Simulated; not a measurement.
**AlN (F-43m): F_N, q = −1**

Wanted: the geometry of F_N at charge −1 in AlN (F-43m), and the states that it brings. We take a cell of 54 host atoms with 1 N taken out and 1 F put in.

Program: an electronic-structure code. Level of theory: plane-wave PAW DFT, r2SCAN; relaxation and single points of a defect supercell at fixed charge in a uniform background. Results are calculated unless marked as measured.

## (1) Starting point

The cell holds 54 atoms: 27 Al, 26 N and 1 F. Cell: a = 9.269 Å, b = 9.269 Å, c = 9.269 Å, α = 60.0°, β = 60.0°, γ = 60.0°. It derives from AlN (space group F-43m). Nearest the centre at fractional (0.417, 0.417, 0.417): F28 at 0.00 Å, Al29 at 1.89 Å, Al45 at 1.89 Å, Al33 at 1.89 Å, Al27 at 1.89 Å, N30 at 3.09 Å, N24 at 3.09 Å, N12 at 3.09 Å. The cell carries charge −1.

Coordinates:

```xyz
54
Lattice="0.0000 6.5542 6.5542 6.5542 0.0000 6.5542 6.5542 6.5542 0.0000" Properties=species:S:1:pos:R:3 pbc="T T T"
Al    0.0000    0.0000    0.0000
N     1.0924    1.0924    1.0924
Al    2.1847    2.1847    0.0000
N     3.2771    3.2771    1.0924
Al    4.3695    4.3695    0.0000
N     5.4618    5.4618    1.0924
Al    2.1847    0.0000    2.1847
N     3.2771    1.0924    3.2771
Al    4.3695    2.1847    2.1847
N     5.4618    3.2771    3.2771
Al    6.5542    4.3695    2.1847
N     7.6466    5.4618    3.2771
Al    4.3695    0.0000    4.3695
N     5.4618    1.0924    5.4618
Al    6.5542    2.1847    4.3695
N     7.6466    3.2771    5.4618
Al    8.7389    4.3695    4.3695
N     9.8313    5.4618    5.4618
Al    0.0000    2.1847    2.1847
N     1.0924    3.2771    3.2771
Al    2.1847    4.3695    2.1847
N     3.2771    5.4618    3.2771
Al    4.3695    6.5542    2.1847
N     5.4618    7.6466    3.2771
Al    2.1847    2.1847    4.3695
N     3.2771    3.2771    5.4618
Al    4.3695    4.3695    4.3695
F     5.4618    5.4618    5.4618
Al    6.5542    6.5542    4.3695
N     7.6466    7.6466    5.4618
Al    4.3695    2.1847    6.5542
N     5.4618    3.2771    7.6466
Al    6.5542    4.3695    6.5542
N     7.6466    5.4618    7.6466
Al    8.7389    6.5542    6.5542
N     9.8313    7.6466    7.6466
Al    0.0000    4.3695    4.3695
N     1.0924    5.4618    5.4618
Al    2.1847    6.5542    4.3695
N     3.2771    7.6466    5.4618
Al    4.3695    8.7389    4.3695
N     5.4618    9.8313    5.4618
Al    2.1847    4.3695    6.5542
N     3.2771    5.4618    7.6466
Al    4.3695    6.5542    6.5542
N     5.4618    7.6466    7.6466
Al    6.5542    8.7389    6.5542
N     7.6466    9.8313    7.6466
Al    4.3695    4.3695    8.7389
N     5.4618    5.4618    9.8313
Al    6.5542    6.5542    8.7389
N     7.6466    7.6466    9.8313
Al    8.7389    8.7389    8.7389
N     9.8313    9.8313    9.8313
```

Known beforehand: the electronic dielectric constant, 4.64, and the static one, 8.51, computed on the host (DFPT, PBEsol, on the r2SCAN cell), and a cell off the functional's own equilibrium shifts the ionic part.

The cell's shortest repeat is 9.3 Å.

The run is spin-polarised, with the moment locked to 1 μB.

## (2) Relaxation, r2SCAN

Each atom starts 0.05 Å or so off its site in a random direction: a symmetric start keeps its symmetry, and would miss off-centre moves and Jahn–Teller distortions. Forces are taken at one point at (¼, ¼, ¼). The cell holds 1 electron more than the neutral one, with a uniform background that keeps it neutral on the whole. The electron count is odd, so at least one spin is unpaired; this run locks the moment at 1 μB.

qm1_M1.relax/input.yaml reads:

```yaml
crystal:
  lattice:
    - [0.0, 6.55418986, 6.55418986]
    - [6.55418986, 0.0, 6.55418986]
    - [6.55418986, 6.55418986, 0.0]
  atoms:
    - { symbol: Al, position: [0.0, 0.0, 0.0] }
    - { symbol: "N", position: [0.08333333, 0.08333333, 0.08333333] }
    - { symbol: Al, position: [0.0, 0.0, 0.33333333] }
    - { symbol: "N", position: [0.08333333, 0.08333333, 0.41666667] }
    - { symbol: Al, position: [0.0, 0.0, 0.66666667] }
    - { symbol: "N", position: [0.08333333, 0.08333333, 0.75] }
    - { symbol: Al, position: [0.0, 0.33333333, 0.0] }
    - { symbol: "N", position: [0.08333333, 0.41666667, 0.08333333] }
    - { symbol: Al, position: [0.0, 0.33333333, 0.33333333] }
    - { symbol: "N", position: [0.08333333, 0.41666667, 0.41666667] }
    - { symbol: Al, position: [0.0, 0.33333333, 0.66666667] }
    - { symbol: "N", position: [0.08333333, 0.41666667, 0.75] }
    - { symbol: Al, position: [0.0, 0.66666667, 0.0] }
    - { symbol: "N", position: [0.08333333, 0.75, 0.08333333] }
    - { symbol: Al, position: [0.0, 0.66666667, 0.33333333] }
    - { symbol: "N", position: [0.08333333, 0.75, 0.41666667] }
    - { symbol: Al, position: [0.0, 0.66666667, 0.66666667] }
    - { symbol: "N", position: [0.08333333, 0.75, 0.75] }
    - { symbol: Al, position: [0.33333333, 0.0, 0.0] }
    - { symbol: "N", position: [0.41666667, 0.08333333, 0.08333333] }
    - { symbol: Al, position: [0.33333333, 0.0, 0.33333333] }
    - { symbol: "N", position: [0.41666667, 0.08333333, 0.41666667] }
    - { symbol: Al, position: [0.33333333, 0.0, 0.66666667] }
    - { symbol: "N", position: [0.41666667, 0.08333333, 0.75] }
    - { symbol: Al, position: [0.33333333, 0.33333333, 0.0] }
    - { symbol: "N", position: [0.41666667, 0.41666667, 0.08333333] }
    - { symbol: Al, position: [0.33333333, 0.33333333, 0.33333333] }
    - { symbol: F, position: [0.41666667, 0.41666667, 0.41666667] }
    - { symbol: Al, position: [0.33333333, 0.33333333, 0.66666667] }
    - { symbol: "N", position: [0.41666667, 0.41666667, 0.75] }
    - { symbol: Al, position: [0.33333333, 0.66666667, 0.0] }
    - { symbol: "N", position: [0.41666667, 0.75, 0.08333333] }
    - { symbol: Al, position: [0.33333333, 0.66666667, 0.33333333] }
    - { symbol: "N", position: [0.41666667, 0.75, 0.41666667] }
    - { symbol: Al, position: [0.33333333, 0.66666667, 0.66666667] }
    - { symbol: "N", position: [0.41666667, 0.75, 0.75] }
    - { symbol: Al, position: [0.66666667, 0.0, 0.0] }
    - { symbol: "N", position: [0.75, 0.08333333, 0.08333333] }
    - { symbol: Al, position: [0.66666667, 0.0, 0.33333333] }
    - { symbol: "N", position: [0.75, 0.08333333, 0.41666667] }
    - { symbol: Al, position: [0.66666667, 0.0, 0.66666667] }
    - { symbol: "N", position: [0.75, 0.08333333, 0.75] }
    - { symbol: Al, position: [0.66666667, 0.33333333, 0.0] }
    - { symbol: "N", position: [0.75, 0.41666667, 0.08333333] }
    - { symbol: Al, position: [0.66666667, 0.33333333, 0.33333333] }
    - { symbol: "N", position: [0.75, 0.41666667, 0.41666667] }
    - { symbol: Al, position: [0.66666667, 0.33333333, 0.66666667] }
    - { symbol: "N", position: [0.75, 0.41666667, 0.75] }
    - { symbol: Al, position: [0.66666667, 0.66666667, 0.0] }
    - { symbol: "N", position: [0.75, 0.75, 0.08333333] }
    - { symbol: Al, position: [0.66666667, 0.66666667, 0.33333333] }
    - { symbol: "N", position: [0.75, 0.75, 0.41666667] }
    - { symbol: Al, position: [0.66666667, 0.66666667, 0.66666667] }
    - { symbol: "N", position: [0.75, 0.75, 0.75] }
  host:
    repeats: [3, 3, 3]
    atoms:
      - { symbol: Al, position: [0.0, 0.0, 0.0] }
      - { symbol: "N", position: [0.25, 0.25, 0.25] }
total_charge: -1
basis:
  ecutwfc: 500
  xc_grid: 2
hamiltonian:
  xc: r2scan
  pseudopotentials: { kind: paw, paw: { folder: soft_1 } }
kpoints:
  mp_grid: { grid: [1, 1, 1], shift: [0.25, 0.25, 0.25] }
magnetization:
  spin_polarized: true
  initial_magnetization: 1
  spin_locking: { lock_magnetization: hard }
scf:
  occupations: { method: fixed }
  max_iter: 80
output:
  forces: true
  charged_corrections:
    epsilon: 4.64
    static_epsilon: 8.51
    defect_position: [0.416667, 0.416667, 0.416667]
relax:
  f_tol: 0.02
  max_steps: 80
  random_displacement: { amplitude: 0.05, seed: 3288 }
checkpoint:
  write: "../qm1_M1.relax.run"
  compress: false
  write_wavefunctions: true
  write_every: 100000
```

Command:

```sh
dft run input.yaml --threads 4 --pin off --max-ram 7536MiB --backend cpu --events-out ev --progress --plain --runs-dir out
```

Numbers of over 12 decimals in the logs are rounded to 6 here.

Output:

```text
[... repeated set-up lines and file paths are left out, and long positions are rounded to six places ...]
Warning: This run holds its total moment fixed (magnetization.spin_locking.lock_magnetization: hard) and mixes its density by anderson or broyden (scf.mixing.algorithm, typed or taken by auto). [...]
Engine: dft, aarch64-unknown-linux-gnu
Pseudopotentials: kind: paw
Pseudopotential: Al, paw, valence charge 3, recommended cutoff 500 eV (meta_gga), soft_1/Al.paw
Pseudopotential: N, paw, valence charge 5, recommended cutoff 500 eV (meta_gga), soft_1/N.paw
Pseudopotential: F, paw, valence charge 7, recommended cutoff 500 eV (meta_gga), soft_1/F.paw
Functional definition: r2SCAN
  parameter k0 = 0.174
  parameter k1 = 0.065
  parameter a1 = 4.9479
  exchange = r2scan_x(k0 = k0, k1 = k1, a1 = a1)
  correlation = r2scan_c
Crystal: 54 atoms, lattice volume = 563.102 Å³
Basis set: ecut = 500 eV, 14331 PW (Γ), exchange–correlation on 144×144×144 points (8 copies of the dense FFT grid, shifted against one another)
Bands: 164, of which v1, the nominal top of the filled ones, is band 110 counted from 1 (109 counted from 0)
Symmetry: 1 space group operations
k-points: 1
Non-local potential: Al, projectors of the file, l = 0: 2, l = 1: 2, l = 2: 1
Non-local potential: N, projectors of the file, l = 0: 2, l = 1: 2, l = 2: 1
Non-local potential: F, projectors of the file, l = 0: 2, l = 1: 2, l = 2: 1
PAW form: soft (Blöchl's): semilocal exchange-correlation on the pseudo side does not see the compensation charge
PAW frozen core: Al, regenerated for the run's functional (the file was generated under x = pbe(κ = 0.804, μ = 0.219515), c = pbe(β = 0.066725))
PAW frozen core: N, regenerated for the run's functional (the file was generated under x = pbe(κ = 0.804, μ = 0.219515), c = pbe(β = 0.066725))
PAW frozen core: F, regenerated for the run's functional (the file was generated under x = pbe(κ = 0.804, μ = 0.219515), c = pbe(β = 0.066725))
PAW one-centre angular grid: Al, 302 points (default); XC on 160 Gauss nodes
PAW one-centre angular grid: N, 302 points (default); XC on 160 Gauss nodes
PAW one-centre angular grid: F, 302 points (default); XC on 160 Gauss nodes
Initial density: superposition of atomic densities (chi_scale 0.1, normalization cell, long waves kept (reshape's long-wave potential 0.46 eV rms))
Starting moments: Σ|m| = 1 μB on 54 of 54 sites
Initial wavefunctions: pseudopotential atomic-orbital guess
Functional: x = r2scan, c = r2scan; τ floored in thin density (d = 2e-4 eV/Å³)
SCF iter   1: F=—  HF=-25513.838503 eV  |F-HF|=—  |Δ(HF+E_count)|=         —  Δρ=7.83e-2 (↑7.72e-2 ↓7.83e-2)  dr2=1.89e2  dr2_τ=3.94e0  dr2_m=1.20e-2  M=1.000 μB ∫|m|=1.001 μB  β_m=1.20  ethr=3.10e-3  ⟨swp⟩=5.0  Hψ=1084  notcnv=0  defer=104
preconditioner: auto → Resta (q_TF=auto, 2.331 Å⁻¹)  ε∞=3.3  [insulator: Δε(μ)=0.144 eV  Ē_g=15.327 eV  n_scr=112 (ndim 8)  ℏωp=23.2 eV  f_vac=0.000  ε∞_Penn≈3.3]
spin=Collinear: Resta preconditioning applied to the charge; magnetization (m = ρ↑ − ρ↓) channel mixes plain (no charge-response kernel on spin).
SCF iter   2: F=—  HF=-25476.951235 eV  |F-HF|=—  |Δ(HF+E_count)|=    3.69e1  Δρ=3.50e-2 (↑3.50e-2 ↓3.50e-2)  dr2=4.27e1  dr2_τ=3.65e-1  dr2_m=2.64e-3  M=1.000 μB ∫|m|=1.140 μB  β_m=1.20  ethr=3.10e-3  ⟨swp⟩=3.5  Hψ=755  notcnv=0  defer=104  κ⁻¹=1.0e0(r=1)
SCF iter   3: F=—  HF=-25470.493690 eV  |F-HF|=—  |Δ(HF+E_count)|=    6.46e0  Δρ=1.93e-2 (↑1.93e-2 ↓1.93e-2)  dr2=6.40e0  dr2_τ=7.19e-2  dr2_m=1.47e-3  M=1.000 μB ∫|m|=1.188 μB  β_m=1.20  ethr=3.10e-3  ⟨swp⟩=3.0  Hψ=594  notcnv=0  defer=103  κ⁻¹=7.0e-2(r=2)
SCF iter   4: F=—  HF=-25470.611958 eV  |F-HF|=—  |Δ(HF+E_count)|=   1.18e-1  Δρ=1.26e-2 (↑1.26e-2 ↓1.25e-2)  dr2=1.92e0  dr2_τ=2.67e-2  dr2_m=1.78e-3  M=1.000 μB ∫|m|=1.175 μB  β_m=1.20  ethr=2.92e-3  ⟨swp⟩=2.0  Hψ=356  notcnv=0  defer=104  κ⁻¹=5.5e-3(r=3)
SCF iter   5: F=—  HF=-25470.718649 eV  |F-HF|=—  |Δ(HF+E_count)|=   1.07e-1  Δρ=3.35e-3 (↑3.35e-3 ↓3.25e-3)  dr2=2.56e-1  dr2_τ=2.15e-3  dr2_m=1.27e-3  M=1.000 μB ∫|m|=1.235 μB  β_m=1.20  ethr=8.78e-4  ⟨swp⟩=3.0  Hψ=466  notcnv=0  defer=105  κ⁻¹=5.4e-4(r=4)
SCF iter   6: F=—  HF=-25470.746744 eV  |F-HF|=—  |Δ(HF+E_count)|=   2.81e-2  Δρ=1.48e-3 (↑1.48e-3 ↓1.42e-3)  dr2=7.95e-2  dr2_τ=2.82e-4  dr2_m=4.82e-4  M=1.000 μB ∫|m|=1.326 μB  β_m=1.20  ethr=1.17e-4  ⟨swp⟩=3.0  Hψ=464  notcnv=0  defer=105  κ⁻¹=1.9e-4(r=5)
SCF iter   7: F=—  HF=-25470.758202 eV  |F-HF|=—  |Δ(HF+E_count)|=   1.15e-2  Δρ=6.98e-4 (↑6.33e-4 ↓6.98e-4)  dr2=1.20e-2  dr2_τ=9.07e-5  dr2_m=1.52e-4  M=1.000 μB ∫|m|=1.449 μB  β_m=1.20  ethr=3.63e-5  ⟨swp⟩=4.0  Hψ=468  notcnv=0  defer=105  κ⁻¹=7.0e-5(r=6)
SCF iter   8: F=—  HF=-25470.761279 eV  |F-HF|=—  |Δ(HF+E_count)|=   3.08e-3  Δρ=3.67e-4 (↑3.48e-4 ↓3.67e-4)  dr2=3.45e-3  dr2_τ=1.66e-5  dr2_m=7.20e-5  M=1.000 μB ∫|m|=1.466 μB  β_m=1.20  ethr=5.49e-6  ⟨swp⟩=2.5  Hψ=463  notcnv=0  defer=105  κ⁻¹=1.6e-5(r=7)
SCF iter   9: F=—  HF=-25470.762323 eV  |F-HF|=—  |Δ(HF+E_count)|=   1.04e-3  Δρ=2.20e-4 (↑2.20e-4 ↓2.06e-4)  dr2=1.22e-3  dr2_τ=6.83e-6  dr2_m=1.59e-5  M=1.000 μB ∫|m|=1.448 μB  β_m=1.20  ethr=1.58e-6  ⟨swp⟩=3.0  Hψ=510  notcnv=0  defer=105  κ⁻¹=3.6e-6(r=8)
[...]
relax step  20: F+E_penalty+E_count = -25474.65700545 eV  Δ(F+E_penalty+E_count) = -8.045e-4 eV  max|allowed force component| = 4.585e-2 eV/Å  Δτ_max = 0.0217 Å  (10 SCF iters, accepted)
[...]
relax step  21: F+E_penalty+E_count = -25474.65755710 eV  Δ(F+E_penalty+E_count) = -5.516e-4 eV  max|allowed force component| = 1.342e-2 eV/Å  Δτ_max = 0.0074 Å  (9 SCF iters, accepted)
NSCF: frozen V_eff on 1 k-points
the band table was solved once a step of the walk had ended and its energy, with any forces and stress, was formed, with the checks that follow a solve (1888 applications of the Hamiltonian). They found nothing against the state; [...]
iter 1 solved again at ethr=3.11e-12 eV; its pass at ethr=3.10e-3 eV (dr2=6.80e-9 eV) is discarded
SCF iter   1: F=—  HF=-25474.657557 eV  |F-HF|=—  |Δ(HF+E_count)|=         —  Δρ=7.05e-7 (↑6.93e-7 ↓7.05e-7)  dr2=6.78e-9  dr2_τ=9.22e-11  dr2_m=7.73e-11  M=1.000 μB ∫|m|=1.262 μB  β_m=1.20  ethr=3.11e-12  ⟨swp⟩=1.0  Hψ=914  notcnv=0
SCF iter   2: F=-25474.657557 eV  HF=-25474.657557 eV  |F-HF|=1.35e-9  |Δ(HF+E_count)|=   1.60e-9  Δρ=5.04e-7 (↑5.03e-7 ↓5.04e-7)  dr2=3.58e-9  dr2_τ=4.94e-11  dr2_m=6.63e-12  M=1.000 μB ∫|m|=1.262 μB  ethr=3.09e-12  ⟨swp⟩=2.0  Hψ=555  notcnv=0
SCF 22 converged in 2 iterations: F = -25474.657557 eV  dr2 = 3.58e-9
NSCF: frozen V_eff on 1 k-points
the band table was solved once a step of the walk had ended and its energy, with any forces and stress, was formed, with the checks that follow a solve (1279 applications of the Hamiltonian). They found nothing against the state; [...]
SCF converged after 2 iterations
Stability not checked: this state was not tested for a lower state beside it, because the mixer in use, unlike msr1, does not test its closes by its own steps (another_mixer; see scf.mixing.algorithm and scf.lower_state_search)
Magnetization: 1.0000 μB (110.0000 up, 109.0000 down)
Absolute magnetization: 1.2689 μB (∫|ρ↑−ρ↓|, with the PAW one-centre terms)
Spin contamination: 0.0259 ħ² per cell (⟨S²⟩ above its minimum at these occupations)
Per-site moments (μB) at R_I (Å): [(0.000455211, 0.778565), (0.000547956, 0.773652), (-0.000365963, 0.765681), [... 51 left out ...]
Free energy (F): -25474.657557 eV
Harris-Foulkes:  -25474.657557 eV  (|F-HF|=1.35e-9)
Internal energy: -25474.657557 eV  (E = F + TS)
E sigma→0 (E₀):  -25474.657557 eV
Fermi energy:    10.300438 (↑ 10.300438, ↓ 7.897078) eV
--- Per-component energies (eV) ---
  E_band       = 290.614687
  E_kinetic    = 4358.302470
  E_local      = -6324.860225  (includes V_loc(G=0)·N_el)
  E_nonlocal   = 1232.394314
  E_hartree    = 2399.804553
  E_xc         = -2627.016034
  E_vxc        = -3224.448430  (∫ρ·V_xc dr)
  E_paw        = -16415.466401  (= ΣΔE_a)
  E_vpaw       = -723.605999  (= ΣTr[D̂ρ^β])
  E_aug_tail   = 0.000236  (compensation charges beyond the density's cutoff)
  E_vtau       = 173.223259  (kinetic-family band-sum trace: ∫τ·v_τ [+ j·A + Jᵃ·Aᵃ] dr)
  E_ewald      = -8095.393475
  E_core_change = -2.422995  (= ΣΔE_core)
  E_smearing   = -0.000000  (= −TS)
  E_closure    = -0.000000  (closes the sum)
  E_deformation_potential = -17.163391  (in the stress; not in F)
  Σ components = -25474.657557   (vs F -25474.657557, Δ=0.00e0)
--- Forces (eV/Å), atoms counted from 1 ---
  atom   1  Al     0.00202701     0.00070693    -0.00003992
  atom   2  N      0.00060968     0.00045630    -0.00099048
  [... 9 atoms left out ...]
  atom  12  N     -0.00059930    -0.00179649    -0.00022252
  [... 3 atoms left out ...]
  atom  16  N     -0.00275645     0.00233150    -0.00150642
  [... 10 atoms left out ...]
  atom  27  Al    -0.00212580    -0.00063256    -0.00037613
  atom  28  F     -0.00779696     0.00511354    -0.00213449
  atom  29  Al     0.01312346    -0.00212631     0.00023842
  atom  30  N     -0.00396597    -0.00303168     0.00283661
  [... 2 atoms left out ...]
  atom  33  Al     0.00169814     0.00559216    -0.00042604
  atom  34  N      0.00065504     0.00343774     0.00160347
  [... 10 atoms left out ...]
  atom  45  Al     0.00505745    -0.00480127     0.00678860
  atom  46  N      0.00226859    -0.00037399    -0.00540868
  [... 8 atoms left out ...]
  max |Σ_I F_I| component: 1.56e-2 eV/Å
--- Charged-cell corrections in eV (Makov–Payne, q = -1.000 e, ε = 8.510) ---
  F (periodic)     = -25474.657557  (uncorrected; the corrections below are reported, never added to it)
  E_corr1          = +0.295917  (monopole, q²α_M/2εL)
  F Makov-Payne    = -25474.361640  (F + E_corr1; no measured alignment; for a localised charge, not one spread in a band: unchecked)
  no potential alignment in this run, which stands beside a crystal: run the host's input off dft write-host-input, and read the two finished runs by dft place-levels (neither reads a slab, a wire or a sheet, whose cell leaves a vacuum)
--- Band table (eV) ---
  k-point 0 ↑: bands = ["-19.7543", "-8.8750", "-8.1691", "-7.8135", [... 156 left out ...] "18.3321", "18.4092", "18.6086", "18.8034"]
  k-point 0 ↓: bands = ["-19.7428", "-8.8588", "-8.1501", "-7.7891", [... 156 left out ...] "18.4280", "18.4539", "18.6452", "18.8447"]
--- Relaxed structure (21 steps of the walk, 19 accepted, 0 SCFs on fresh bases) ---
  F+E_penalty+E_count = -25474.65755710 eV   max|allowed force component| = 1.342e-2 eV/Å
  atoms:
    - { symbol: Al, position: [-0.002624, 0.002477, -0.003632] }
    - { symbol: N, position: [0.082309, 0.084801, 0.080163] }
    [... 9 atoms left out ...]
    - { symbol: N, position: [0.075150, 0.422274, 0.750607] }
    [... 3 atoms left out ...]
    - { symbol: N, position: [0.089060, 0.746809, 0.412844] }
    [... 10 atoms left out ...]
    - { symbol: Al, position: [0.329376, 0.336866, 0.342083] }
    - { symbol: F, position: [0.548670, 0.288018, 0.547909] }
    - { symbol: Al, position: [0.321811, 0.326736, 0.679047] }
    - { symbol: N, position: [0.402724, 0.424686, 0.760196] }
    [... 2 atoms left out ...]
    - { symbol: Al, position: [0.347785, 0.655337, 0.327075] }
    - { symbol: N, position: [0.414218, 0.751219, 0.418400] }
    [... 10 atoms left out ...]
    - { symbol: Al, position: [0.676820, 0.345671, 0.318925] }
    - { symbol: N, position: [0.763798, 0.423636, 0.407824] }
    [... 8 atoms left out ...]
```

Elapsed: 5.5 min, on 4 threads of Arm Neoverse V2, shared host; peak memory 1.8 GiB; 21 min of CPU time.

Step by step:

| step | energy less that of the first step (eV) | largest force component (eV/Å) |
| --- | --- | --- |
| 1 | 0.0000 | 2.6396 |
| 2 | -1.4097 | 1.4267 |
| 3 | -2.5102 | 1.6184 |
| 4 | -2.9218 | 1.3304 |
| 5 | -3.0967 | 0.5392 |
| 6 | -3.1960 | 0.4393 |
| 7 | -3.2967 | 0.6375 |
| 8 | -3.4115 | 0.4496 |
| 9 | -3.4795 | 0.4831 |
| 10 | -3.5628 | 0.4901 |
| 11 | -3.6135 | 0.4210 |
| 12 | -3.6527 | 0.4454 |
| 13 | -3.7196 | 0.3777 |
| 14 | -3.7846 | 0.3239 |
| 15 | -3.8310 | 0.3446 |
| 16 | -3.7900 | 0.7208 |
| 17 | -3.8805 | 0.1744 |
| 18 | -3.8743 | 0.2161 |
| 19 | -3.8933 | 0.0544 |
| 20 | -3.8941 | 0.0458 |
| 21 | -3.8947 | 0.0134 |

Relaxation steps 16, 18 were tried and not accepted.

The atoms that moved most (Å, from the sites as typed, ahead of the random displacement, the mean shift of all atoms taken out):

```
atom      dx      dy      dz  length
 F28   0.021   1.723   0.021   1.723
Al45  -0.009  -0.031   0.147   0.150
 N46  -0.008   0.030   0.135   0.139
 N30   0.124  -0.027  -0.039   0.133
Al29   0.042   0.003  -0.119   0.127
Al33  -0.111   0.051   0.020   0.124
 N40  -0.103  -0.040   0.045   0.119
 N24   0.010   0.006  -0.114   0.114
```

The largest force component ends at 0.0134 eV/Å, within the tolerance of 0.02 eV/Å. The energy fell by 3.89 eV, counted from the randomly displaced start.

Neighbours of F28 at the end:

```csv
atom,distance (Å)
Al29,1.776
Al45,1.783
Al47,2.084
Al41,2.133
N30,2.329
N40,2.347
N46,2.351
N24,2.366
```

[end of part 1 of 2]

[Logs are printed without paths, hosts, clocks, repeated set-up lines and the standing remarks that a program may print on its own settings, such as how far it seeks lower states.]

[Hosts, paths, dates, database ids (printed as entryN), source tags and the programs' standing remarks are cut or masked in the printed files.]

[A defect's name tells the site on which it was built; relaxed atoms can leave that site.]

[For some hosts the program warned that the k-mesh of the response run may be too coarse for force constants and the static dielectric constant; such warnings are not shown here.]
